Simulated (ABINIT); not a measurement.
# CaF2 (Fluorite): G0W0 with ABINIT, start to end

How does a plane-wave GW calculation on CaF2 (Fluorite) run from the first input to the gap?

Method: PBE and many-body steps on it, plane waves, in ABINIT 10.8.3.

### 1. The structure

The structure is cubic, space group Fm-3m (No. 225). The conventional cell has a = 5.462 Å, b = 5.462 Å, c = 5.462 Å, α = 90.00°, β = 90.00°, γ = 90.00°. Nearest to Ca lie 8 F at 2.37 Å. Nearest to F lie 4 Ca at 2.37 Å. Farther neighbours and most contacts between anions are not listed.

The cell and positions come from the Crystallography Open Database and are kept as given unless a step says otherwise.

### 2. Ground state

This step: ABINIT 10.8.3; DFT, PBE, plane waves, norm-conserving pseudopotentials.

The ground-state density comes first.

run.abi reads:

```
acell 3*1.0 Angstrom
rprim 
  -0.000000000000 2.731000000000 2.731000000000
  2.731000000000 0.000000000000 2.731000000000
  2.731000000000 2.731000000000 -0.000000000000
ntypat 2
znucl 20 9
natom 3
typat 1 2 2
xred 
  0.000000000000 0.000000000000 0.000000000000
  0.250000000000 0.250000000000 0.250000000000
  0.750000000000 0.750000000000 0.750000000000
pp_dirpath "pseudos"
pseudos "Ca.upf, F.upf"
ecut 36
ngkpt 6 6 6
nshiftk 1
shiftk 0 0 0
kptopt 1
chksymbreak 0
nband 17
occopt 1
tolvrs 1e-10
nstep 60
prtwf 0
optforces 0
optstress 0
indata_prefix "in"
outdata_prefix "out"
tmpdata_prefix "tmp"
```

Command:

```bash
OMP_NUM_THREADS=1 mpirun -n 8 abinit run.abi > log
```

Numbers of over 12 decimals in the logs are rounded to 6 here.

What it wrote:

```text
.Version 10.8.3 of ABINIT. v10.8.2 released Aug 2026.

 Symmetries : space group Fm -3 m (#225); Bravais cF (face-center cubic)
================================================================================
 Values of the parameters that define the memory need of the present run
     intxc =       0    ionmov =       0      iscf =       7    lmnmax =       6
     lnmax =       6     mgfft =      40  mpssoang =       3    mqgrid =    3001
     natom =       3  nloc_mem =       1    nspden =       1   nspinor =       1
    nsppol =       1      nsym =      48    n1xccc =    2501    ntypat =       2
    occopt =       1   xclevel =       2
-    mband =          17        mffmem =           1         mkmem =           2
       mpw =        2858          nfft =       64000          nkpt =          16
================================================================================
  Rough estimation (10% accuracy) of disk space for files :
================================================================================

--------------------------------------------------------------------------------
------------- Echo of variables that govern the present computation ------------
--------------------------------------------------------------------------------
 -outvars: echo values of preprocessed input variables --------
            acell      1.8897261259E+00  1.8897261259E+00  1.8897261259E+00 Bohr

      chksymbreak           0
             ecut      3.60000000E+01 Hartree
-          fftalg         312

              ixc     -101130
              kpt      0.00000000E+00  0.00000000E+00  0.00000000E+00
                       1.66666667E-01  0.00000000E+00  0.00000000E+00
                       3.33333333E-01  0.00000000E+00  0.00000000E+00
                       5.00000000E-01  0.00000000E+00  0.00000000E+00
                       1.66666667E-01  1.66666667E-01  0.00000000E+00
                       3.33333333E-01  1.66666667E-01  0.00000000E+00
                       5.00000000E-01  1.66666667E-01  0.00000000E+00
                      -3.33333333E-01  1.66666667E-01  0.00000000E+00
                      -1.66666667E-01  1.66666667E-01  0.00000000E+00
   [... 5 further rows ...]
                      -3.33333333E-01  3.33333333E-01  1.66666667E-01
                      -3.33333333E-01  5.00000000E-01  1.66666667E-01
         kptrlatt        6    0    0      0    6    0      0    0    6
          kptrlen      4.37911969E+01
P           mkmem           2
            natom           3
            nband          17
            ngfft          40      40      40
             nkpt          16
            nstep          60
             nsym          48
           ntypat           2
              occ      2.000000  2.000000  2.000000  2.000000  2.000000  2.000000
                       2.000000  2.000000  2.000000  2.000000  2.000000  2.000000
                       0.000000  0.000000  0.000000  0.000000  0.000000
        optforces           0
        optstress           0
            prtwf           0
            rprim     -0.0000000000E+00  2.7310000000E+00  2.7310000000E+00
[...]
spgroup         225

           tolvrs      1.00000000E-10

             xred      0.0000000000E+00  0.0000000000E+00  0.0000000000E+00
[...]
znucl       20.00000    9.00000

================================================================================

 chkinp: Checking input parameters for consistency.

================================================================================
== DATASET  1 ==================================================================
-   mpi_nproc: 8, omp_nthreads: 1 (-1 if OMP is not activated)

--- !DatasetInfo
iteration_state: {dtset: 1, }
dimensions: {natom: 3, nkpt: 16, mband: 17, nsppol: 1, nspinor: 1, nspden: 1, mpw: 2858, }
cutoff_energies: {ecut:  36.0, pawecutdg:  -1.0, }
electrons: {nelect:   2.40000000E+01, charge:   0.00000000E+00, occopt:   1.00000000E+00, tsmear:   1.00000000E-02, }

 Real(R)+Recip(G) space primitive vectors, cartesian coordinates (Bohr,Bohr^-1):
 R(1)=  0.0000000  5.1608420  5.1608420  G(1)= -0.0968834  0.0968834  0.0968834
 R(2)=  5.1608420  0.0000000  5.1608420  G(2)=  0.0968834 -0.0968834  0.0968834
 R(3)=  5.1608420  5.1608420  0.0000000  G(3)=  0.0968834  0.0968834 -0.0968834
 Unit cell volume ucvol=  2.7491073E+02 bohr^3
 Angles (23,13,12)=  6.00000000E+01  6.00000000E+01  6.00000000E+01 degrees

 getcut: wavevector=  0.0000  0.0000  0.0000  ngfft=  40  40  40
         ecut(hartree)=     36.000   => boxcut(ratio)=   2.02912

--- Pseudopotential description ------------------------------------------------
- Ca Generated using ONCVPSP code by D. R. Hamann
- 20.00000  10.00000  171031                  znucl, zion, pspdat
12 -101130 2 -1 1766                          pspcod,pspxc,lmax,lloc,mmax
     nproj     2     2     2
  pspatm : epsatm=   12.33471919
         --- l  ekb(1:nproj) -->
[...]
pspatm: atomic psp has been read  and splines computed

- F Generated using ONCVPSP code by D. R. Hamann
-  9.00000   7.00000  171031                  znucl, zion, pspdat
12 -101130 2 -1 832                           pspcod,pspxc,lmax,lloc,mmax
     nproj     2     2     1
  pspatm : epsatm=    4.87625608
         --- l  ekb(1:nproj) -->
[...]
2   -2.441503
 pspatm: atomic psp has been read  and splines computed

   5.30093553E+02                                ecore*ucvol(ha*bohr**3)
--------------------------------------------------------------------------------

_setup2: Arith. and geom. avg. npw (full set) are    2834.199    2834.169

================================================================================

--- !BeginCycle
iteration_state: {dtset: 1, }
solver: {iscf: 7, nstep: 60, nline: 4, wfoptalg: 0, }
tolerances: {tolvrs: 1.00E-10, }

     iter   Etot(hartree)      deltaE(h)  residm     vres2
 ETOT  1  -88.154865761031    -8.815E+01 8.809E-02 2.741E+02
 ETOT  2  -88.178871974641    -2.401E-02 5.204E-02 3.053E+02
 ETOT  3  -88.283308138808    -1.044E-01 4.889E-03 5.949E+00
 ETOT  4  -88.284721903224    -1.414E-03 2.727E-03 1.712E-01
 ETOT  5  -88.284735409524    -1.351E-05 2.334E-03 1.300E-02
 ETOT  6  -88.284736052256    -6.427E-07 5.783E-03 3.836E-04
 ETOT  7  -88.284736062087    -9.831E-09 1.897E-03 4.369E-06
 ETOT  8  -88.284736063206    -1.119E-09 3.032E-03 6.264E-08
 ETOT  9  -88.284736063219    -1.270E-11 6.302E-04 3.478E-09
 ETOT 10  -88.284736063216     3.126E-12 8.414E-04 4.482E-11

 At SCF step   10       vres2   =  4.48E-11 < tolvrs=  1.00E-10 =>converged.

--- !ResultsGS
iteration_state: {dtset: 1, }
comment   : Summary of ground state results
lattice_vectors:
- [ -0.0000000,   5.1608420,   5.1608420, ]
- [  5.1608420,   0.0000000,   5.1608420, ]
- [  5.1608420,   5.1608420,  -0.0000000, ]
lattice_lengths: [   7.29853,    7.29853,    7.29853, ]
lattice_angles: [ 60.000,  60.000,  60.000, ] # degrees, (23, 13, 12)
lattice_volume:   2.7491073E+02
convergence: {deltae:  3.126E-12, res2:  4.482E-11, residm:  8.414E-04, diffor:  0.000E+00, }
etotal    :  -8.82847361E+01
entropy   :   0.00000000E+00
fermie    :   4.44485800E-02
cartesian_stress_tensor: null
pressure_GPa: null
xred      :
- [  0.0000E+00,   0.0000E+00,   0.0000E+00, Ca]
- [  2.5000E-01,   2.5000E-01,   2.5000E-01,  F]
- [  7.5000E-01,   7.5000E-01,   7.5000E-01,  F]
cartesian_forces: null
force_length_stats: {min: null, max: null, mean: null, }

 Integrated electronic density in atomic spheres:
 ------------------------------------------------
 Atom  Sphere_radius  Integrated_density
[...]
2        2.00000          7.07180361
    3        2.00000          7.07180361
================================================================================

 ----iterations are completed or convergence reached----

 Mean square residual over all n,k,spin=   73.289E-07; max=  84.140E-05
 reduced coordinates (array xred) for    3 atoms
       0.000000000000      0.000000000000      0.000000000000
       0.250000000000      0.250000000000      0.250000000000
       0.750000000000      0.750000000000      0.750000000000
 rms dE/dt=  0.0000E+00; max dE/dt=  0.0000E+00; dE/dt below (all hartree)
    1       0.000000000000      0.000000000000      0.000000000000
    2       0.000000000000      0.000000000000      0.000000000000
    3       0.000000000000      0.000000000000      0.000000000000

 cartesian coordinates (angstrom) at end:
    1      0.000000     0.000000     0.000000
    2      1.365500     1.365500     1.365500
    3      4.096500     4.096500     4.096500
 length scales=  1.889726125908  1.889726125908  1.889726125908 bohr
              =  1.000000000000  1.000000000000  1.000000000000 angstroms
 prteigrs : about to open file out_EIG
 Fermi (or HOMO) energy (hartree) =   0.04445   Average Vxc (hartree)=  -0.35627
 Eigenvalues (hartree) for nkpt=  16  k points:
 kpt#   1, nband= 17, wtk=  0.00463, kpt=  0.0000  0.0000  0.0000 (reduced coord)
  -1.27968   -0.68522   -0.65691   -0.57890   -0.57890   -0.57890   -0.03237   -0.03237
  -0.03237    0.03516    0.03516    0.03516    0.31390    0.38217    0.38217    0.45720
   0.45720
 prteigrs : prtvol=0 or 1, do not print more k-points.

--- !EnergyTerms
iteration_state     : {dtset: 1, }
comment             : Components of total free energy in Hartree
kinetic             :  4.57674087367182E+01
hartree             :  2.24567023832732E+01
xc                  : -1.85392509793916E+01
Ewald energy        : -6.00259886384456E+01
psp_core            :  1.92823882838467E+00
local_psp           : -7.79686075591101E+01
non_local_psp       : -1.90323883464445E+00
total_energy        : -8.82847360632157E+01
total_energy_eV     : -2.40235005264065E+03
band_energy         : -8.70401713979717E+00

== END DATASET(S) ==============================================================
================================================================================

 -outvars: echo values of variables after computation  --------
           etotal     -8.8284736063E+01
            nband          17
             nkpt          16
          spgroup         225
 [... the other variables as echoed above ...]

 Calculation completed.
```

Run time: 4.2 s. Hardware: 8 MPI ranks of Intel Xeon 6975P-C (Granite Rapids), shared host; peak memory 0.65 GiB.

Numbers from this step:

- total energy: -2402.3501 eV
- gap: 7.332 eV
- k of the valence top: 0.5, 0.5, 0
- k of the conduction bottom: 0, 0, 0
- least direct gap: 7.585 eV

The gap is indirect, with the least direct gap 0.25 eV higher.

(Continued in part 2 of 3.)

[Paths, hosts, dates, memory and timing lines, banners, echoed tables and standing remarks are left out of the program output.]

[Logs are printed without paths, hosts, clocks, repeated set-up lines and the standing remarks that a program may print on its own settings, such as how far it seeks lower states.]

[Runs of the session that timed out or met a known fault of the program may be left out.]

[Hosts, paths, dates, database ids (printed as entryN), source tags and the programs' standing remarks are cut or masked in the printed files.]

[G0W0 gaps are taken among the corrected bands and points alone; a level outside them can change the order at an edge.]

[Where the unnamed code stands beside ABINIT at settings called matched, ABINIT's density can come from a denser mesh and the files from another edition; pairs whose starting gaps differed by over 0.03 eV were left out, so agreement reads better than it is.]
